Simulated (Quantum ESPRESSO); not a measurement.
# Bands by layer and vacuum level of the (100) face of rock-salt MgO (16-atom slab), part 2 of 6

Aim: the bands that angle-resolved photoemission would see on the (100) face of rock-salt MgO (16-atom slab), and the vacuum level.

Quantum ESPRESSO 7.5; DFT, PBEsol, plane waves, ultrasoft GBRV pseudopotentials, scalar-relativistic.

So far, gap on the k-mesh (eV): step 2 (relaxation) 3.75.

## 3. Self-consistent run

The self-consistent run comes first.

File scf.in:

```
&control
  calculation = 'scf'
  prefix = 'pes'
  outdir = './tmp'
  pseudo_dir = './pp'
  tprnfor = .true.
/
&system
  ibrav = 0
  nat = 16
  ntyp = 2
  ecutwfc = 40.0
  ecutrho = 200.0
  occupations = 'smearing'
  nbnd = 77
  smearing = 'fd'
  degauss = 0.00147
/
&electrons
  conv_thr = 9.6e-08
  mixing_beta = 0.3
  electron_maxstep = 120
  mixing_mode = 'local-TF'
/
ATOMIC_SPECIES
Mg 24.3050 mg_pbesol_v1.4.uspp.F.UPF
O 15.9990 o_pbesol_v1.2.uspp.F.UPF
CELL_PARAMETERS angstrom
 2.981869120 0.000000000 0.000000000
 -2.981869120 2.981869120 0.000000000
 0.000000000 0.000000000 30.759497730
ATOMIC_POSITIONS crystal
Mg 1.000000000 1.000000000 0.739153260
O 1.000000000 0.500000000 0.740698930
Mg 1.000000000 0.500000000 0.671471340
O 1.000000000 1.000000000 0.671264950
Mg 1.000000000 1.000000000 0.602807610
O 1.000000000 0.500000000 0.602825860
Mg 1.000000000 0.500000000 0.534273960
O 1.000000000 1.000000000 0.534273960
Mg 1.000000000 1.000000000 0.465726040
O 1.000000000 0.500000000 0.465726040
Mg 1.000000000 0.500000000 0.397192390
O 1.000000000 1.000000000 0.397174140
Mg 1.000000000 1.000000000 0.328528660
O 1.000000000 0.500000000 0.328735050
Mg 1.000000000 0.500000000 0.260846740
O 1.000000000 1.000000000 0.259301070
K_POINTS automatic
12 12 1 0 0 0
```

Run with:

```bash
OMP_NUM_THREADS=1 mpirun -n 4 pw.x -nk 4 -in scf.in > scf.out
```

The log of the run:

```text
[banner, memory and clock lines left out]
Program PWSCF v.7.5 starts

          URL

     Message from routine setup:
     using ibrav=0 with symmetry is DISCOURAGED, use correct ibrav instead

     G-vector sticks info

     bravais-lattice index     =            0
     lattice parameter (alat)  =       5.6349  a.u.
     unit-cell volume          =    1845.6655 (a.u.)^3
     number of atoms/cell      =           16
     number of atomic types    =            2
     number of electrons       =       128.00
     number of Kohn-Sham states=           77
     kinetic-energy cutoff     =      40.0000  Ry
     charge density cutoff     =     200.0000  Ry
     scf convergence threshold =      9.6E-08
     mixing beta               =       0.3000
     number of iterations used =            8  local-TF  mixing
     Exchange-correlation= SLA  PW   PSX  PSC
                           (   1   4  10   8   0   0   0)

     celldm(1)=   5.634916  celldm(2)=   0.000000  celldm(3)=   0.000000
     celldm(4)=   0.000000  celldm(5)=   0.000000  celldm(6)=   0.000000

     crystal axes: (cart. coord. in units of alat)
               a(1) = (   1.000000   0.000000   0.000000 )
               a(2) = (  -1.000000   1.000000   0.000000 )
               a(3) = (   0.000000   0.000000  10.315509 )

     reciprocal axes: (cart. coord. in units 2 pi/alat)
               b(1) = (  1.000000  1.000000 -0.000000 )
               b(2) = (  0.000000  1.000000  0.000000 )
               b(3) = (  0.000000 -0.000000  0.096941 )

     PseudoPot. # 1 for Mg read from file:
     ./pp/mg_pbesol_v1.4.uspp.F.UPF
     Pseudo is Ultrasoft, Zval = 10.0
     Generated by new atomic code, or converted to UPF format
     Using radial grid of  821 points,  7 beta functions with:
                l(1) =   0
                l(2) =   0
                l(3) =   0
                l(4) =   1
                l(5) =   1
                l(6) =   2
                l(7) =   2
     Q(r) pseudized with  8 coefficients,  rinner =    1.200   1.200   1.200
                                                       1.200   1.200

     PseudoPot. # 2 for O  read from file:
     ./pp/o_pbesol_v1.2.uspp.F.UPF
     Pseudo is Ultrasoft + core correction, Zval =  6.0
     Generated by new atomic code, or converted to UPF format
     Using radial grid of  737 points,  5 beta functions with:
                l(1) =   0
                l(2) =   0
                l(3) =   1
                l(4) =   1
                l(5) =   2
     Q(r) pseudized with  8 coefficients,  rinner =    0.900   0.900   0.900
                                                       0.900   0.900

     atomic species   valence    mass     pseudopotential
     Mg               10.00    24.30500     Mg( 1.00)
     O                 6.00    15.99900     O ( 1.00)

     16 Sym. Ops., with inversion, found ( 8 have fractional translation)

   Cartesian axes

     site n.     atom                  positions (alat units)
         1        Mg     tau(   1) = (   0.0000000   1.0000000   7.6247421  )
         2        O      tau(   2) = (   0.5000000   0.5000000   7.6406865  )
         3        Mg     tau(   3) = (   0.5000000   0.5000000   6.9265686  )
         4        O      tau(   4) = (   0.0000000   1.0000000   6.9244396  )
         5        Mg     tau(   5) = (   0.0000000   1.0000000   6.2182673  )
         6        O      tau(   6) = (   0.5000000   0.5000000   6.2184556  )
         7        Mg     tau(   7) = (   0.5000000   0.5000000   5.5113078  )
         8        O      tau(   8) = (   0.0000000   1.0000000   5.5113078  )
         9        Mg     tau(   9) = (   0.0000000   1.0000000   4.8042012  )
        10        O      tau(  10) = (   0.5000000   0.5000000   4.8042012  )
        11        Mg     tau(  11) = (   0.5000000   0.5000000   4.0972417  )
        12        O      tau(  12) = (   0.0000000   1.0000000   4.0970534  )
        13        Mg     tau(  13) = (   0.0000000   1.0000000   3.3889403  )
        14        O      tau(  14) = (   0.5000000   0.5000000   3.3910694  )
        15        Mg     tau(  15) = (   0.5000000   0.5000000   2.6907669  )
        16        O      tau(  16) = (   0.0000000   1.0000000   2.6748225  )

     number of k points=    28  Fermi-Dirac smearing, width (Ry)=  0.0015
                       cart. coord. in units 2pi/alat
        k(    1) = (   0.0000000   0.0000000   0.0000000), wk =   0.0138889
        k(    2) = (   0.0000000   0.0833333   0.0000000), wk =   0.0555556
        k(    3) = (   0.0000000   0.1666667   0.0000000), wk =   0.0555556
        k(    4) = (   0.0000000   0.2500000   0.0000000), wk =   0.0555556
        k(    5) = (   0.0000000   0.3333333   0.0000000), wk =   0.0555556
        k(    6) = (   0.0000000   0.4166667   0.0000000), wk =   0.0555556
        k(    7) = (   0.0000000  -0.5000000   0.0000000), wk =   0.0277778
        k(    8) = (   0.0833333   0.0833333   0.0000000), wk =   0.0555556
        k(    9) = (   0.0833333   0.1666667   0.0000000), wk =   0.1111111
        k(   10) = (   0.0833333   0.2500000   0.0000000), wk =   0.1111111
        k(   11) = (   0.0833333   0.3333333   0.0000000), wk =   0.1111111
        k(   12) = (   0.0833333   0.4166667   0.0000000), wk =   0.1111111
        k(   13) = (   0.0833333   0.5000000   0.0000000), wk =   0.0555556
        k(   14) = (   0.1666667   0.1666667   0.0000000), wk =   0.0555556
        k(   15) = (   0.1666667   0.2500000   0.0000000), wk =   0.1111111
        k(   16) = (   0.1666667   0.3333333   0.0000000), wk =   0.1111111
[...]
k(   21) = (   0.2500000   0.4166667   0.0000000), wk =   0.1111111
        k(   22) = (   0.2500000   0.5000000   0.0000000), wk =   0.0555556
        k(   23) = (   0.3333333   0.3333333   0.0000000), wk =   0.0555556
        k(   24) = (   0.3333333   0.4166667   0.0000000), wk =   0.1111111
        k(   25) = (   0.3333333   0.5000000   0.0000000), wk =   0.0555556
        k(   26) = (   0.4166667   0.4166667   0.0000000), wk =   0.0555556
        k(   27) = (   0.4166667   0.5000000   0.0000000), wk =   0.0555556
        k(   28) = (  -0.5000000  -0.5000000   0.0000000), wk =   0.0138889

     Dense  grid:    88205 G-vectors     FFT dimensions: (  25,  36, 270)

     Smooth grid:    63095 G-vectors     FFT dimensions: (  24,  36, 240)

     Check: negative core charge=   -0.000002

     Initial potential from superposition of free atoms

     starting charge     125.5982, renormalised to     128.0000

     negative rho (up, down):  6.539E-04 0.000E+00
[...]
negative rho (up, down):  3.032E-04 0.000E+00

     total energy              =   -1260.75869622 Ry
     estimated scf accuracy    <       0.00000112 Ry

     iteration # 24     ecut=    40.00 Ry     beta= 0.30
     Davidson diagonalization with overlap
     ethr =  8.78E-10,  avg # of iterations =  2.0

     negative rho (up, down):  3.055E-04 0.000E+00

     End of self-consistent calculation

          k = 0.0000 0.0000 0.0000 (  7881 PWs)   bands (ev):

   -70.4488 -70.4488 -70.0760 -70.0728 -70.0693 -70.0667 -70.0600 -70.0600
   -37.4856 -37.4856 -37.3698 -37.3698 -37.3698 -37.3698 -37.0865 -37.0738
   -37.0566 -37.0437 -37.0437 -37.0387 -37.0377 -37.0376 -37.0306 -37.0305
   -37.0244 -37.0236 -37.0236 -37.0179 -37.0177 -37.0177 -37.0161 -37.0160
   -15.2662 -15.1060 -14.8520 -14.5345 -14.2125 -13.9473 -13.7696 -13.7289
    -2.1892  -1.9173  -1.4618  -0.8462  -0.1544   0.5110   0.5110   0.5120
     0.6336   0.6336   0.8348   0.8349   1.0967   1.0967   1.1106   1.3715
     1.3715   1.6037   1.6037   1.6063   1.7583   1.7583   1.8189   1.8189
     5.5721   5.6163   6.7068   7.0314   7.3099   8.0883   8.2704   9.3028
     9.4768  10.5056  10.7518  10.8820  11.2090

          k = 0.0000 0.0833 0.0000 (  7891 PWs)   bands (ev):

   -70.4486 -70.4486 -70.0756 -70.0725 -70.0692 -70.0666 -70.0599 -70.0599
   -37.4853 -37.4853 -37.3728 -37.3728 -37.3694 -37.3694 -37.0855 -37.0742
   -37.0590 -37.0462 -37.0429 -37.0429 -37.0388 -37.0370 -37.0303 -37.0301
   -37.0298 -37.0234 -37.0214 -37.0210 -37.0186 -37.0176 -37.0168 -37.0161
   -15.2155 -15.0582 -14.8091 -14.4981 -14.1837 -13.9256 -13.7506 -13.7150
    -2.1330  -1.8920  -1.4815  -0.9215  -0.2957   0.2619   0.3452   0.4723
     0.5336   0.6530   0.7516   0.8324   0.8489   1.0856   1.1040   1.2720
[...]
9.5960  10.5989  10.8492  11.0712  11.3596

          k = 0.0000 0.1667 0.0000 (  7881 PWs)   bands (ev):

[...]
9.8739  10.7708  10.9915  11.4029  11.6128

          k = 0.0000 0.2500 0.0000 (  7901 PWs)   bands (ev):

[...]
10.0771  10.9623  11.0009  11.6278  11.9152

          k = 0.0000 0.3333 0.0000 (  7892 PWs)   bands (ev):

[...]
10.3255  10.7623  11.1951  11.7564  11.8638

          k = 0.0000 0.4167 0.0000 (  7910 PWs)   bands (ev):

[...]
10.4341  10.6216  11.1083  11.3298  11.5432

          k = 0.0000-0.5000 0.0000 (  7964 PWs)   bands (ev):

[...]
10.8397  10.8397  11.0750  11.0752  11.5441

          k = 0.0833 0.0833 0.0000 (  7894 PWs)   bands (ev):

[...]
9.7226  10.7132  10.9682  11.2945  11.5862

          k = 0.0833 0.1667 0.0000 (  7894 PWs)   bands (ev):

[...]
10.0215  10.9267  11.1568  11.6788  11.8590

          k = 0.0833 0.2500 0.0000 (  7906 PWs)   bands (ev):

[...]
10.2589  11.1474  11.1756  11.8743  12.1336

          k = 0.0833 0.3333 0.0000 (  7902 PWs)   bands (ev):

[...]
10.4958  10.9180  11.3846  11.8919  12.0476

          k = 0.0833 0.4167 0.0000 (  7916 PWs)   bands (ev):

[...]
10.5502  10.7937  11.2312  11.4819  11.7056

          k = 0.0833 0.5000 0.0000 (  7928 PWs)   bands (ev):

[...]
10.9885  10.9885  11.2079  11.2081  11.6679

          k = 0.1667 0.1667 0.0000 (  7906 PWs)   bands (ev):

[...]
10.3781  11.2583  11.4687  12.2782  12.5308

          k = 0.1667 0.2500 0.0000 (  7886 PWs)   bands (ev):

[...]
10.7075  11.5595  11.6040  12.3988  12.6879

          k = 0.1667 0.3333 0.0000 (  7872 PWs)   bands (ev):

[...]
10.9259  11.3239  11.8271  12.1834  12.4606

          k = 0.1667 0.4167 0.0000 (  7897 PWs)   bands (ev):

[...]
k = 0.1667 0.5000 0.0000 (  7926 PWs)   bands (ev):

[...]
k = 0.2500 0.2500 0.0000 (  7864 PWs)   bands (ev):

[...]
k = 0.2500 0.3333 0.0000 (  7855 PWs)   bands (ev):

[...]
k = 0.2500 0.4167 0.0000 (  7875 PWs)   bands (ev):

[...]
11.4838  11.7070  11.7992  12.1386  12.1403

          k = 0.2500 0.5000 0.0000 (  7890 PWs)   bands (ev):

[...]
11.6757  11.6757  12.0498  12.0498  12.1605

          k = 0.3333 0.3333 0.0000 (  7834 PWs)   bands (ev):

[...]
11.9527  11.9894  12.0200  12.0741  12.2279

          k = 0.3333 0.4167 0.0000 (  7850 PWs)   bands (ev):

[...]
11.8672  11.9258  12.0489  12.1560  12.1755

          k = 0.3333 0.5000 0.0000 (  7850 PWs)   bands (ev):

[...]
11.9550  11.9550  12.1354  12.1357  12.4064

          k = 0.4167 0.4167 0.0000 (  7826 PWs)   bands (ev):

[...]
12.1321  12.1847  12.2739  12.3775  12.8136

          k = 0.4167 0.5000 0.0000 (  7822 PWs)   bands (ev):

[...]
12.0407  12.0408  12.5088  12.5088  12.6674

          k =-0.5000-0.5000 0.0000 (  7784 PWs)   bands (ev):

[...]
-37.4774 -37.4774 -37.4057 -37.4057 -37.4057 -37.4057 -37.0879 -37.0879
   -37.0794 -37.0794 -37.0691 -37.0691 -37.0588 -37.0588 -37.0502 -37.0502
   -37.0473 -37.0473 -37.0465 -37.0465 -37.0460 -37.0460 -37.0321 -37.0321
   -13.7704 -13.7704 -13.7312 -13.7312 -13.7003 -13.7003 -13.2068 -13.2068
    -2.2096  -2.2096  -2.0015  -2.0015  -1.6607  -1.6607  -1.2139  -1.2139
    -0.7245  -0.7244  -0.2633  -0.2633   0.0820   0.0820   0.1200   0.1200
     0.2206   0.2206   0.3785   0.3785   0.3905   0.3905   1.2549   1.2549
    10.4050  10.4050  10.9347  10.9347  11.3803  11.3804  11.9226  11.9226
    12.0121  12.0121  12.5549  12.5549  12.6928

     the Fermi energy is     2.6200 ev

!    total energy              =   -1260.75869641 Ry
     estimated scf accuracy    <       0.00000009 Ry
     smearing contrib. (-TS)   =       0.00000000 Ry
     internal energy E=F+TS    =   -1260.75869641 Ry

     The total energy is F=E-TS. E is the sum of the following terms:
     one-electron contribution =  -13708.72471776 Ry
     hartree contribution      =    6864.06130209 Ry
     xc contribution           =    -192.44996078 Ry
     ewald contribution        =    5776.35468003 Ry

     convergence has been achieved in  24 iterations

     negative rho (up, down):  3.055E-04 0.000E+00

     Forces acting on atoms (cartesian axes, Ry/au):

     atom    1 type  1   force =     0.00000000    0.00000000    0.00054982
     atom    2 type  2   force =     0.00000000    0.00000000   -0.00030809
     atom    3 type  1   force =     0.00000000    0.00000000    0.00102388
     atom    4 type  2   force =     0.00000000    0.00000000   -0.00092313
     atom    5 type  1   force =     0.00000000    0.00000000   -0.00038531
     atom    6 type  2   force =     0.00000000    0.00000000    0.00029079
     atom    7 type  1   force =     0.00000000    0.00000000    0.00009980
     atom    8 type  2   force =     0.00000000    0.00000000   -0.00015694
     atom    9 type  1   force =     0.00000000    0.00000000   -0.00009980
     atom   10 type  2   force =     0.00000000    0.00000000    0.00015694
     atom   11 type  1   force =     0.00000000    0.00000000    0.00038531
     atom   12 type  2   force =     0.00000000    0.00000000   -0.00029079
     atom   13 type  1   force =     0.00000000    0.00000000   -0.00102388
     atom   14 type  2   force =     0.00000000    0.00000000    0.00092313
     atom   15 type  1   force =     0.00000000    0.00000000   -0.00054982
     atom   16 type  2   force =     0.00000000    0.00000000    0.00030809

     Total force =     0.002265     Total SCF correction =     0.000979
     SCF correction compared to forces is large: reduce conv_thr to get better values

     XML data file, charge density, pseudopotentials, collected wavefunctions

                                        0.00s GPU  (     934 calls)
```

The job ended after 5.8 min (4 MPI ranks of Arm Neoverse V1, shared host).

This step gave:

- Fermi energy: 2.620 eV

## 4. Planar potential and vacuum level

pp.x writes the bare plus Hartree potential and average.x takes its planar mean, whose flat part in the vacuum is the vacuum level.

File pp.in:

```
&inputpp
  prefix = 'pes'
  outdir = './tmp'
  filplot = 'v.dat'
  plot_num = 11
/
```

File average.in:

```
1
v.dat
1.0
400
3
3.779
```

Run with:

```bash
OMP_NUM_THREADS=1 pp.x -in pp.in > pp.out
OMP_NUM_THREADS=1 average.x < average.in > average.out
```

The log of the run:

```text
[banner, memory and clock lines left out]
Program POST-PROC v.7.5 starts

          URL

     ./tmp/pes.save/

     IMPORTANT: XC functional enforced from input :
     Exchange-correlation= PBESOL
                           (   1   4  10   8   0   0   0)
     Any further DFT definition will be discarded
     Please, verify this is what you really want

     G-vector sticks info

     Check: negative core charge=   -0.000002

     negative rho (up, down):  3.055E-04 0.000E+00

     Calling punch_plot, plot_num =  11
     Writing data to file  v.dat
     Message from routine chdens:
     namelist plot not found or invalid, exiting
```

The job ended after 2.2 s (1 MPI rank).

Numbers from this step:

| Property | Result |
| --- | --- |
| ionisation potential, upper face | 5.283 eV |
| upper vacuum level less the lowest empty level (Kohn–Sham affinity) | 1.530 eV |
| ionisation potential, lower face | 5.283 eV |

The planar mean, electrostatic potential oscillates, so the rows of the table below give means over windows of 2.08 Å about each position, cut where the curve ends. Its maxima inside the range that stand out by 2 % of the span (Å: eV): 9.1: 2.13, 11.2: 2.23, 13.3: 2.20, 15.4: 2.22, 17.5: 2.20, 19.6: 2.23, 21.7: 2.13. Its minima: 8.0: -15.5, 10.1: -15.6, 12.2: -15.7, 14.3: -15.6, 16.5: -15.6, 18.5: -15.7, 20.7: -15.6, 22.8: -15.5.

From the valence-band maximum. Table of planar mean, electrostatic potential by z; means over each step:

```
z (Å)  planar mean, electrostatic potential (eV)
 1.04                                       5.28
 3.12                                       5.28
 5.20                                       5.25
 7.28                                      -2.65
 9.36                                      -4.78
11.44                                      -4.72
13.52                                      -4.71
15.60                                      -4.70
17.68                                      -4.69
19.76                                      -4.68
21.84                                      -4.68
23.92                                       1.32
26.00                                       5.27
28.08                                       5.28
30.16                                       5.28
```

[end of part 2 of 6]

[Logs are printed without paths, hosts, clocks, repeated set-up lines and the standing remarks that a program may print on its own settings, such as how far it seeks lower states.]

[Hosts, paths, dates, database ids (printed as entryN), source tags and the programs' standing remarks are cut or masked in the printed files.]

[Maps of the electrostatic potential energy from the unnamed code leave out the sawtooth potential of an applied field or a dipole correction, so their vacuum need not be flat; work functions include it.]
